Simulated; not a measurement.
# Bands by layer and vacuum level of the (110) face of SrAlSi (18-atom slab)

How far below the vacuum do the levels of the (110) face of SrAlSi (18-atom slab) lie, and where along the normal do they sit?

Program: an electronic-structure code. Level of theory: DFT, PBEsol, plane-wave PAW, default files, scalar-relativistic. Results are calculated unless marked as measured.

## 1. The structure

Symmetry: P-6m2, No. 187, hexagonal system. Conventional cell: a = 4.250 Å, b = 4.250 Å, c = 4.779 Å, α = 90.00°, β = 90.00°, γ = 120.00°. Sr has 6 Al at 3.43 Å and 6 Si at 3.43 Å nearest. Nearest to Si lie 3 Al at 2.45 Å and 6 Sr at 3.43 Å. Nearest to Al lie 3 Si at 2.45 Å and 6 Sr at 3.43 Å. Farther neighbours are not listed.

## 2. The crystal that the slab is cut from

The crystal itself, as given and without relaxation, is the reference for what the surface changes.

Input file input.yaml:

```yaml
crystal:
  lattice:
    - [4.2497802178, 0.0, 0.0]
    - [-2.1248901089, 3.6804176291, 0.0]
    - [0.0, 0.0, 4.77949609]
  atoms:
    - { symbol: Sr, position: [0.0, 0.0, 0.0] }
    - { symbol: Si, position: [0.3333333333, 0.6666666667, 0.5] }
    - { symbol: Al, position: [0.6666666667, 0.3333333333, 0.5] }
kpoints:
  mp_grid: { grid: [6, 6, 6] }
scf:
  occupations: { method: fermi_dirac, width: 0.05 }
  n_extra_bands: 4
hamiltonian:
  xc: pbesol
  pseudopotentials: { kind: paw }
output:
  forces: true
  stress: true
```

Run with:

```
$ dft run input.yaml --threads 4 --pin off --max-ram 12288MiB --backend cpu --events-out ev --progress --plain --runs-dir out
```

Numbers of over 12 decimals in the logs are rounded to 6 here.

What it wrote:

```text
scf.n_extra_bands = 4 over 9 filled bands (N_el = 17.0): the run solves 13 bands
Engine: dft, aarch64-unknown-linux-gnu
Pseudopotentials: kind: paw
Pseudopotential: Sr, paw, valence charge 10, recommended cutoff 420 eV (normal), Sr.paw
Pseudopotential: Si, paw, valence charge 4, recommended cutoff 420 eV (normal), Si.paw
Pseudopotential: Al, paw, valence charge 3, recommended cutoff 420 eV (normal), Al.paw
Functional definition: PBEsol
  exchange = pbesol_x
  correlation = pbesol_c
Crystal: 3 atoms, lattice volume = 74.756 Å³
Basis set: ecut = 420 eV, 1473 PW (Γ), exchange–correlation on 60×60×64 points (8 copies of the dense FFT grid, shifted against one another)
Bands: 13, of which v1, the nominal top of the filled ones, is band 9 counted from 1 (8 counted from 0)
Symmetry: 12 space group operations
Space group: P-6m2 (ITA 187), of the structure as read, at distance tolerance 4.2e-5 Å
k-points: 28 of 216 (time reversal used)
Non-local potential: Sr, projectors of the file, l = 0: 3, l = 1: 2, l = 2: 2
Non-local potential: Si, projectors of the file, l = 0: 2, l = 1: 2, l = 2: 2
Non-local potential: Al, projectors of the file, l = 0: 2, l = 1: 2, l = 2: 1
PAW form: soft (Blöchl's): semilocal exchange-correlation on the pseudo side does not see the compensation charge
PAW frozen core: Sr, regenerated for the run's functional, and the local potential with it (the file was generated under x = pbe(κ = 0.804, μ = 0.219515), c = pbe(β = 0.066725))
PAW frozen core: Si, regenerated for the run's functional, and the local potential with it (the file was generated under x = pbe(κ = 0.804, μ = 0.219515), c = pbe(β = 0.066725))
PAW frozen core: Al, regenerated for the run's functional, and the local potential with it (the file was generated under x = pbe(κ = 0.804, μ = 0.219515), c = pbe(β = 0.066725))
PAW one-centre angular grid: Sr, 110 points (default); XC on 64 Gauss nodes
PAW one-centre angular grid: Si, 110 points (default); XC on 64 Gauss nodes
PAW one-centre angular grid: Al, 110 points (default); XC on 64 Gauss nodes
Initial density: superposition of atomic densities (neutral atoms: chi_scale 0, normalization atom), corrected by the library's trained network
Initial wavefunctions: pseudopotential atomic-orbital guess
Functional: x = pbesol(κ = 0.804, μ = 0.123457), c = pbesol(β = 0.046)
SCF iter   1: F=—  HF=-4639.510618 eV  |F-HF|=—  |Δ(HF+E_count)|=         —  Δρ=4.26e-3  dr2=3.26e-2  ethr=1.77e-3  ⟨swp⟩=7.2  Hψ=2745  notcnv=0
preconditioner: auto → none  [metal: Δε(μ)=0.099 eV  Ē_g=6.573 eV  σ=0.050 eV  W_gap=0.44  n_scr=8 (ndim 8)  ℏωp=12.9 eV  f_vac=0.000  D(μ)=1.52/eV (n_scr^D=8)  sad-step TF]
SCF iter   2: F=—  HF=-4639.505139 eV  |F-HF|=—  |Δ(HF+E_count)|=   5.48e-3  Δρ=2.76e-3  dr2=1.49e-2  ethr=1.92e-4  ⟨swp⟩=1.5  Hψ=617  notcnv=0
SCF iter   3: F=—  HF=-4639.502191 eV  |F-HF|=—  |Δ(HF+E_count)|=   2.95e-3  Δρ=9.91e-4  dr2=2.14e-3  ethr=8.76e-5  ⟨swp⟩=2.8  Hψ=643  notcnv=0
SCF iter   4: F=—  HF=-4639.501411 eV  |F-HF|=—  |Δ(HF+E_count)|=   7.81e-4  Δρ=2.87e-4  dr2=9.08e-5  ethr=1.26e-5  ⟨swp⟩=2.2  Hψ=486  notcnv=0
SCF iter   5: F=—  HF=-4639.501374 eV  |F-HF|=—  |Δ(HF+E_count)|=   3.68e-5  Δρ=1.18e-4  dr2=3.16e-5  ethr=5.34e-7  ⟨swp⟩=2.9  Hψ=622  notcnv=0
SCF iter   6: F=—  HF=-4639.501364 eV  |F-HF|=—  |Δ(HF+E_count)|=   9.80e-6  Δρ=3.20e-5  dr2=2.31e-6  ethr=1.86e-7  ⟨swp⟩=2.1  Hψ=461  notcnv=0
SCF iter   7: F=—  HF=-4639.501364 eV  |F-HF|=—  |Δ(HF+E_count)|=   7.56e-7  Δρ=9.79e-6  dr2=1.90e-7  ethr=1.36e-8  ⟨swp⟩=2.1  Hψ=451  notcnv=0
SCF iter   8: F=-4639.501364 eV  HF=-4639.501364 eV  |F-HF|=1.46e-9  |Δ(HF+E_count)|=   5.88e-8  Δρ=1.16e-6  dr2=1.87e-9  ethr=5.88e-10  ⟨swp⟩=5.0  Hψ=1301  notcnv=0
SCF 1 converged in 8 iterations: F = -4639.501364 eV  dr2 = 1.87e-9
  greatest PAW one-centre occupation: 0.986 electrons in one spin orbital (limit 2), on the Sr atom at site 0 (counted from 0), in its partial waves of l = 0
SCF converged after 8 iterations
Free energy (F): -4639.501364 eV
Harris-Foulkes:  -4639.501364 eV  (|F-HF|=1.46e-9)
Internal energy: -4639.488861 eV  (E = F + TS)
E sigma→0 (E₀):  -4639.495112 eV
Entropy (-TS):   -0.012503 eV (-4.168 meV/atom)
Fermi energy:    7.122920 eV
--- Per-component energies (eV) ---
  E_band       = -88.325088
  E_kinetic    = 306.807168
  E_local      = -704.841355  (includes V_loc(G=0)·N_el)
  E_nonlocal   = 239.455016
  E_hartree    = 177.171277
  E_xc         = -264.859091
  E_vxc        = -236.387513  (∫ρ·V_xc dr)
  E_paw        = -3598.198848  (= ΣΔE_a)
  E_vpaw       = -47.700618  (= ΣTr[D̂ρ^β])
  E_aug_tail   = 0.000002  (compensation charges beyond the density's cutoff)
  E_ewald      = -795.208076
  E_core_change = 0.185047  (= ΣΔE_core)
  E_smearing   = -0.012503  (= −TS)
  E_closure    = -0.000000  (closes the sum)
  Σ components = -4639.501364   (vs F -4639.501364, Δ=0.00e0)
--- Forces (eV/Å), atoms counted from 1 ---
  atom   1  Sr     0.00000000    -0.00000000     0.00000000
  atom   2  Si     0.00000000    -0.00000000     0.00000000
  atom   3  Al    -0.00000000     0.00000000     0.00000000
  max |Σ_I F_I| component: 1.11e-16 eV/Å
--- Stress (GPa, compression-positive) ---
       -0.829070       0.000000       0.000000
        0.000000      -0.829070       0.000000
        0.000000       0.000000      -2.371986
  P = ⅓ Tr σ = -1.3434 GPa (-13.434 kbar)
```

It took 0.76 s on 4 threads of Arm Neoverse V2, shared host; peak memory 0.35 GiB.

Numbers from this step:

| Property | Result |
| --- | --- |
| free energy | -4639.5014 eV |
| energy at zero smearing | -4639.4951 eV |
| smearing term TS | 0.01250 eV |
| Fermi energy | 7.123 eV |
| symmetry operations | 12 |
| pressure | -1.343 GPa |

The run ends at a pressure of -1.34 GPa.

## 3. Relaxation

System of this step: SrAlSi. The cell holds 18 atoms: 6 Sr, 6 Al and 6 Si. Its edges and angles: a = 4.779 Å, b = 7.361 Å, c = 26.624 Å, α = 90.0°, β = 90.0°, γ = 90.0°. It derives from SrAlSi. How the cell was made: stoichiometric; both faces alike. Regions: L1, 3 atoms (1 Al, 1 Sr and 1 Si); L2, 3 atoms (1 Al, 1 Sr and 1 Si); L3, 3 atoms (1 Si, 1 Al and 1 Sr); mid, 3 atoms (1 Sr, 1 Al and 1 Si); rest, 6 atoms (2 Si, 2 Sr and 2 Al). Vacuum lies along c.

Levels and vacuum steps follow bond lengths, so the atoms are relaxed first. 6 atoms are held to stand for the bulk.

Input file input.yaml:

```yaml
crystal:
  lattice:
    - [4.77949609, 0.0, 0.0]
    - [0.0, 7.3608352582, 0.0]
    - [0.0, 0.0, 26.6244505445]
  atoms:
    - { symbol: Sr, position: [0.0, 0.0, 0.699524316] }
    - { symbol: Al, position: [0.5, 0.333333333, 0.699524316] }
    - { symbol: Si, position: [0.5, 0.666666667, 0.699524316] }
    - { symbol: Sr, position: [0.0, 0.5, 0.619714589] }
    - { symbol: Al, position: [0.5, 0.833333333, 0.619714589] }
    - { symbol: Si, position: [0.5, 0.166666667, 0.619714589] }
    - { symbol: Sr, position: [0.0, 0.0, 0.539904863] }
    - { symbol: Al, position: [0.5, 0.333333333, 0.539904863] }
    - { symbol: Si, position: [0.5, 0.666666667, 0.539904863] }
    - { symbol: Sr, position: [0.0, 0.5, 0.460095137] }
    - { symbol: Al, position: [0.5, 0.833333333, 0.460095137] }
    - { symbol: Si, position: [0.5, 0.166666667, 0.460095137] }
    - { symbol: Si, position: [0.5, 0.666666667, 0.380285411] }
    - { symbol: Sr, position: [0.0, 0.0, 0.380285411] }
    - { symbol: Al, position: [0.5, 0.333333333, 0.380285411] }
    - { symbol: Sr, position: [0.0, 0.5, 0.300475684] }
    - { symbol: Al, position: [0.5, 0.833333333, 0.300475684] }
    - { symbol: Si, position: [0.5, 0.166666667, 0.300475684] }
kpoints:
  mp_grid: { grid: [6, 4, 1] }
scf:
  occupations: { method: fermi_dirac, width: 0.05 }
  n_extra_bands: 14
hamiltonian:
  xc: pbesol
  pseudopotentials: { kind: paw }
output:
  forces: true
  write_potential: true
  volumetric_format: []
relax:
  f_tol: 0.03
  max_steps: 45
  constraints: [{ sites: [6, 7, 8, 9, 10, 11] }]
```

What it wrote:

```text
[...]
Crystal: 18 atoms, lattice volume = 936.677 Å³
Basis set: ecut = 420 eV, 18239 PW (Γ), exchange–correlation on 64×100×360 points (8 copies of the dense FFT grid, shifted against one another)
Bands: 65, of which v1, the nominal top of the filled ones, is band 51 counted from 1 (50 counted from 0)
Symmetry: 4 space group operations
[...]
k-points: 12 of 24 (time reversal used)
[...]
SCF iter   1: F=—  HF=-27832.265630 eV  |F-HF|=—  |Δ(HF+E_count)|=         —  Δρ=2.54e-3  dr2=1.54e-1  ethr=1.77e-3  ⟨swp⟩=12.8  Hψ=5048  notcnv=0  defer=13
[...]
SCF iter   6: F=-27832.233309 eV  HF=-27832.233310 eV  |F-HF|=5.17e-7  |Δ(HF+E_count)|=   4.08e-6  Δρ=1.31e-5  dr2=3.62e-6  ethr=2.21e-8  ⟨swp⟩=15.0  Hψ=8702  notcnv=0
SCF 1 converged in 6 iterations: F = -27832.233309 eV  dr2 = 3.62e-6
[...]
relax step   1: F+E_penalty+E_count = -27832.23330905 eV  Δ(F+E_penalty+E_count) = +0.000e0 eV  max|allowed force component| = 4.225e-1 eV/Å  Δτ_max = 0.0000 Å  (6 SCF iters, dr2 threshold 2.25e-5 eV, accepted)
[...]
iter 1 solved again at ethr=2.26e-4 eV; its pass at ethr=3.10e-3 eV (dr2=2.30e-1 eV) is discarded
SCF iter   1: F=—  HF=-27832.440433 eV  |F-HF|=—  |Δ(HF+E_count)|=         —  Δρ=2.60e-3  dr2=2.66e-1  ethr=2.26e-4  ⟨swp⟩=2.3  Hψ=3154  notcnv=0  defer=38
eigensolver tolerance schedule calibrated: the retry pair's looser diagonalisation under-reported the residual by θ = 0.14 (0.12/decade); ethr = c·dr2/N_el runs at the constant in force after the calibration composes with the one it found (an armed cap, an earlier calibration), c = 7.1e-2
[...]
SCF iter   2: F=—  HF=-27832.420803 eV  |F-HF|=—  |Δ(HF+E_count)|=   1.96e-2  Δρ=1.18e-3  dr2=3.08e-2  ethr=1.84e-4  ⟨swp⟩=3.7  Hψ=1349  notcnv=0  defer=38
[...]
SCF iter   5: F=-27832.414905 eV  HF=-27832.414906 eV  |F-HF|=1.60e-6  |Δ(HF+E_count)|=   7.97e-7  Δρ=1.94e-5  dr2=8.97e-6  ethr=7.73e-9  ⟨swp⟩=13.3  Hψ=8490  notcnv=0
SCF 2 converged in 5 iterations: F = -27832.414905 eV  dr2 = 8.97e-6
relax step   2: F+E_penalty+E_count = -27832.41490464 eV  Δ(F+E_penalty+E_count) = -1.816e-1 eV  max|allowed force component| = 1.564e-1 eV/Å  Δτ_max = 0.1879 Å  (5 SCF iters, dr2 threshold 1.12e-5 eV, accepted)
SCF iter   1: F=—  HF=-27832.438362 eV  |F-HF|=—  |Δ(HF+E_count)|=         —  Δρ=1.16e-3  dr2=2.63e-2  ethr=8.36e-4  ⟨swp⟩=5.6  Hψ=1894  notcnv=0  defer=37
[...]
SCF iter   6: F=-27832.437682 eV  HF=-27832.437682 eV  |F-HF|=1.27e-7  |Δ(HF+E_count)|=   3.24e-7  Δρ=5.39e-6  dr2=5.25e-7  ethr=1.50e-9  ⟨swp⟩=14.0  Hψ=7461  notcnv=0
SCF 3 converged in 6 iterations: F = -27832.437682 eV  dr2 = 5.25e-7
  Residual-converged pass: ⟨swp⟩=1.1  Hψ=829  notcnv=0  max |occ|·‖R‖ = 7.1e-9 eV (tolerance 1.0e-8 eV)  dr2=5.25e-7  dr2_onsite=1.04e-8  max |Δocc| = 8.1e-11
relax step   3: F+E_penalty+E_count = -27832.43768222 eV  Δ(F+E_penalty+E_count) = -2.278e-2 eV  max|allowed force component| = 9.403e-2 eV/Å  Δτ_max = 0.0902 Å  (6 SCF iters, dr2 threshold 1.53e-6 eV, accepted)
[...]
relax step   4: F+E_penalty+E_count = -27832.43973317 eV  Δ(F+E_penalty+E_count) = -2.051e-3 eV  max|allowed force component| = 1.442e-2 eV/Å  Δτ_max = 0.0138 Å  (5 SCF iters, dr2 threshold 1.21e-6 eV, accepted)
[...]
SCF iter   3: F=-27832.439733 eV  HF=-27832.439733 eV  |F-HF|=7.55e-9  |Δ(HF+E_count)|=   2.03e-8  Δρ=9.17e-7  dr2=2.61e-8  ethr=9.80e-11  ⟨swp⟩=9.8  Hψ=6293  notcnv=0
SCF 5 converged in 3 iterations: F = -27832.439733 eV  dr2 = 2.61e-8
relax step   5: F+E_penalty+E_count = -27832.43973346 eV  Δ(F+E_penalty+E_count) = -2.880e-7 eV  max|allowed force component| = 1.457e-2 eV/Å  Δτ_max = 0.0000 Å  (3 SCF iters, accepted)
NSCF: frozen V_eff on 12 k-points
the band table was solved once a step of the walk had ended and its energy, with any forces and stress, was formed, with the checks that follow a solve (4938 applications of the Hamiltonian). They found nothing against the state; the energy, forces and stress were not computed again (output.eigenvalues in the input reference)
WARN: The output density's exchange-correlation potential varies sharply where the density is thin. Do not read a vacuum level from v_tot or v_xc, or from such a field of the output density. On a cell that repeats whose density bears no net charge and no dipole along the vacuum's axis use v_es (v_loc + v_h of the components); under efield.dipole_correction with no amplitude use v_es + v_field, which holds any externa [...]
SCF converged after 3 iterations
Free energy (F): -27832.439733 eV
[...]
Internal energy: -27832.374603 eV  (E = F + TS)
E sigma→0 (E₀):  -27832.407168 eV
Entropy (-TS):   -0.065130 eV (-3.618 meV/atom)
Fermi energy:    1.408673 eV
[...]
--- Forces (eV/Å), atoms counted from 1 ---
  atom   1  Sr     0.00000000    -0.00234153    -0.00123246
  atom   2  Al     0.00000000     0.00488456    -0.00202622
  atom   3  Si     0.00000000    -0.01457398    -0.00103633
  atom   4  Sr     0.00000000     0.00239391     0.00598540
  atom   5  Al     0.00000000    -0.00346575    -0.00192063
  atom   6  Si     0.00000000     0.01035925    -0.00484907
  atom   7  Sr     0.00000000     0.02182548     0.09703200
  atom   8  Al     0.00000000    -0.15026931     0.15288612
  atom   9  Si     0.00000000     0.13116500    -0.08582296
  atom  10  Sr     0.00000000     0.02182548    -0.09703200
  atom  11  Al     0.00000000    -0.15026931    -0.15288612
  atom  12  Si     0.00000000     0.13116500     0.08582296
  atom  13  Si     0.00000000     0.01035925     0.00484907
  atom  14  Sr     0.00000000     0.00239391    -0.00598540
  atom  15  Al     0.00000000    -0.00346575     0.00192063
  atom  16  Sr     0.00000000    -0.00234153     0.00123246
  atom  17  Al     0.00000000     0.00488456     0.00202622
  atom  18  Si     0.00000000    -0.01457398     0.00103633
  max |Σ_I F_I| component: 4.47e-5 eV/Å
--- Band table (eV; the first three rows and the last of 12) ---
  k-point 0: bands = [... 47 lower, 0.8456, 0.9530, 1.3676, 1.4917, 1.9875, 2.0246, 2.1461, 2.4336, ... 10 higher]
  k-point 1: bands = [... 47 lower, 0.8779, 0.9802, 1.3150, 1.6186, 1.8131, 2.1414, 2.3786, 2.4093, ... 10 higher]
  k-point 2: bands = [... 47 lower, 0.8055, 0.8736, 0.8736, 1.5953, 1.5953, 2.1956, 2.1956, 2.6200, ... 10 higher]
  k-point 11: bands = [... 47 lower, 0.6061, 0.7772, 0.7772, 1.1369, 1.1369, 1.5560, 1.5560, 1.9625, ... 10 higher]
--- Relaxed structure (5 steps of the walk, 5 accepted, 0 SCFs on fresh bases) ---
  F+E_penalty+E_count = -27832.43973346 eV   max|allowed force component| = 1.457e-2 eV/Å
  atoms:
    - { symbol: Sr, position: [0.0, -0.027526, 0.706763] }
    - { symbol: Al, position: [0.5, 0.333273, 0.704382] }
    - { symbol: Si, position: [0.5, 0.669649, 0.699217] }
    - { symbol: Sr, position: [0.0, 0.495043, 0.623740] }
    - { symbol: Al, position: [0.5, 0.830949, 0.620333] }
    - { symbol: Si, position: [0.5, 0.168239, 0.620685] }
    - { symbol: Sr, position: [0.0, 0.0, 0.539904863] }
    - { symbol: Al, position: [0.5, 0.333333333, 0.539904863] }
    - { symbol: Si, position: [0.5, 0.666666667, 0.539904863] }
    - { symbol: Sr, position: [0.0, 0.5, 0.460095] }
    - { symbol: Al, position: [0.5, 0.833333333, 0.460095] }
    - { symbol: Si, position: [0.5, 0.166666667, 0.460095] }
    - { symbol: Si, position: [0.5, 0.668239, 0.379315] }
    - { symbol: Sr, position: [0.0, -0.00495687, 0.376260] }
    - { symbol: Al, position: [0.5, 0.330949, 0.379667] }
    - { symbol: Sr, position: [0.0, 0.472474, 0.293237] }
    - { symbol: Al, position: [0.5, 0.833273, 0.295618] }
    - { symbol: Si, position: [0.5, 0.169649, 0.300783] }
```

It took 67 s on 4 threads; peak memory 1.7 GiB; 4.4 min of CPU time.

The steps of the relaxation:

```tsv
step	energy less that of the first step (eV)	largest force component (eV/Å)
1	0.0000	0.4225
2	-0.1816	0.1564
3	-0.2044	0.0940
4	-0.2064	0.0144
5	-0.2064	0.0146
```

The run keeps the 4 symmetry operations that it works with, so distortions that break them were not tested.

The atoms that moved most (Å):

```tsv
atom	dx	dy	dz	length
Sr16	0.000	-0.203	-0.193	0.280
Sr1	0.000	-0.203	0.193	0.280
Al17	0.000	0.000	-0.129	0.129
Al2	0.000	0.000	0.129	0.129
Sr4	0.000	-0.036	0.107	0.113
Sr14	0.000	-0.036	-0.107	0.113
Si13	0.000	0.012	-0.026	0.028
Si6	0.000	0.012	0.026	0.028
```

Numbers from this step:

| Quantity | Value |
| --- | --- |
| free energy | -27832.4397 eV |
| energy at zero smearing | -27832.4072 eV |
| smearing term TS | 0.06513 eV |
| Fermi energy | 1.409 eV |
| symmetry operations | 4 |
| work function, upper face | 3.801 eV |
| work function, lower face | 3.801 eV |

The relaxation ends 11 meV an atom lower, with a largest force component of 0.015 eV/Å on the free atoms.

(Continued in part 2 of 4.)

[Logs are printed without paths, hosts, clocks, repeated set-up lines and the standing remarks that a program may print on its own settings, such as how far it seeks lower states.]

[Hosts, paths, dates, database ids (printed as entryN), source tags and the programs' standing remarks are cut or masked in the printed files.]

[Maps of the electrostatic potential energy from the program leave out the sawtooth potential of an applied field or a dipole correction, so their vacuum need not be flat; work functions include it.]
